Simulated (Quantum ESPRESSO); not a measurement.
Computed results, one entry a study. Some values are withheld and marked by numbers in brackets.

GaN (F-43m): what a setting does to the phonons. The structure is cubic, space group F-43m (No. 216). The conventional cell has a = 4.453 Å, b = 4.453 Å, c = 4.453 Å, α = 90.00°, β = 90.00°, γ = 90.00°. Nearest to Ga lie 4 N at 1.93 Å. Nearest to N lie 4 Ga at 1.93 Å. Farther neighbours and most contacts between anions are not listed. The calculation used DFT LDA, scalar-relativistic, plane waves, PseudoDojo norm-conserving pseudopotentials in Quantum ESPRESSO 7.5, with cutoff 84 Ry, 12×12×12 k-mesh, fixed occupations, response threshold 1.00e-18, field response on, q point (0, 0, 0) in one of its runs. The space group after relaxation is F-43m and the volume per atom is 11.0 Å³. The gap on the k-mesh is 2.01 eV and the highest optical zone-centre mode (no LO-TO term) is 553.9 cm⁻¹. The highest mode moved by the LO-TO term is [1], the mean high-frequency dielectric constant is 5.76 and the largest Born charge in size (third of the trace) is 2.65 e. The mean static dielectric constant is 10.1 and the imaginary optical modes at the zone centre (no q mesh in this session) are none. The shift between the two tightest values of k divisions is 0 cm⁻¹ and the shift between the two tightest values of tr2_ph is 0 cm⁻¹. These are harmonic frequencies at zero temperature: anharmonic shifts and linewidths and thermal expansion are left out. The structure comes from a database and need not be the phase that is stable at ambient conditions.

```
CELL_PARAMETERS angstrom
-2.22647 0.00000 2.22647
0.00000 2.22647 2.22647
-2.22647 2.22647 0.00000
ATOMIC_POSITIONS crystal
Ga 0.00000 0.00000 0.00000
N 0.75000 0.75000 0.75000
```

Q: Give the missing entries.

[1] highest mode moved by the LO-TO term (GaN): 734.0 cm⁻¹. Along the directions run, the highest mode that the macroscopic field moves lies at 734 cm⁻¹.

Measured cost of this study's runs, whether or not they are used above (LDA, GaN, 2 atoms), on shared hosts:

| program | run | k-mesh | cutoff | hardware | runs | wall time |
| --- | --- | --- | --- | --- | --- | --- |
| Quantum ESPRESSO's pw.x | SCF | 2×2×2 to 16×16×16 | 84 Ry | 4 MPI ranks of Intel Xeon Platinum 8488C (Sapphire Rapids) | 8 | 1.5 to 15 s each |
| Quantum ESPRESSO's pw.x | cell relaxation | 10×10×10 | 101 Ry | 4 MPI ranks of Intel Xeon Platinum 8488C (Sapphire Rapids) | 1 | 23 s |
| Quantum ESPRESSO's ph.x | phonons by linear response | 12×12×12 to 16×16×16 | 84 Ry | 4 MPI ranks of Intel Xeon Platinum 8488C (Sapphire Rapids) | 6 | 1.7 to 3.9 min each |
| Quantum ESPRESSO's dynmat.x | zone-centre modes, IR and Raman | 12×12×12 | 84 Ry | 1 thread of Intel Xeon Platinum 8488C (Sapphire Rapids) | 2 | 0.61 to 0.62 s each |
| Quantum ESPRESSO's ph.x | phonons by linear response (altered settings) | 2×2×2 to 12×12×12 | 84 Ry | 4 MPI ranks of Intel Xeon Platinum 8488C (Sapphire Rapids) | 9 | 9.5 to 90 s each |

Each time is that of one step. Some steps read the files of earlier runs, which need not all be listed here.

[Host names and launcher messages were left out of these logs when they were recorded.]

[Logs are printed without paths, hosts, clocks, repeated set-up lines and the standing remarks that a program may print on its own settings, such as how far it seeks lower states.]

[Hosts, paths, dates, database ids (printed as entryN), source tags and the programs' standing remarks are cut or masked in the printed files.]
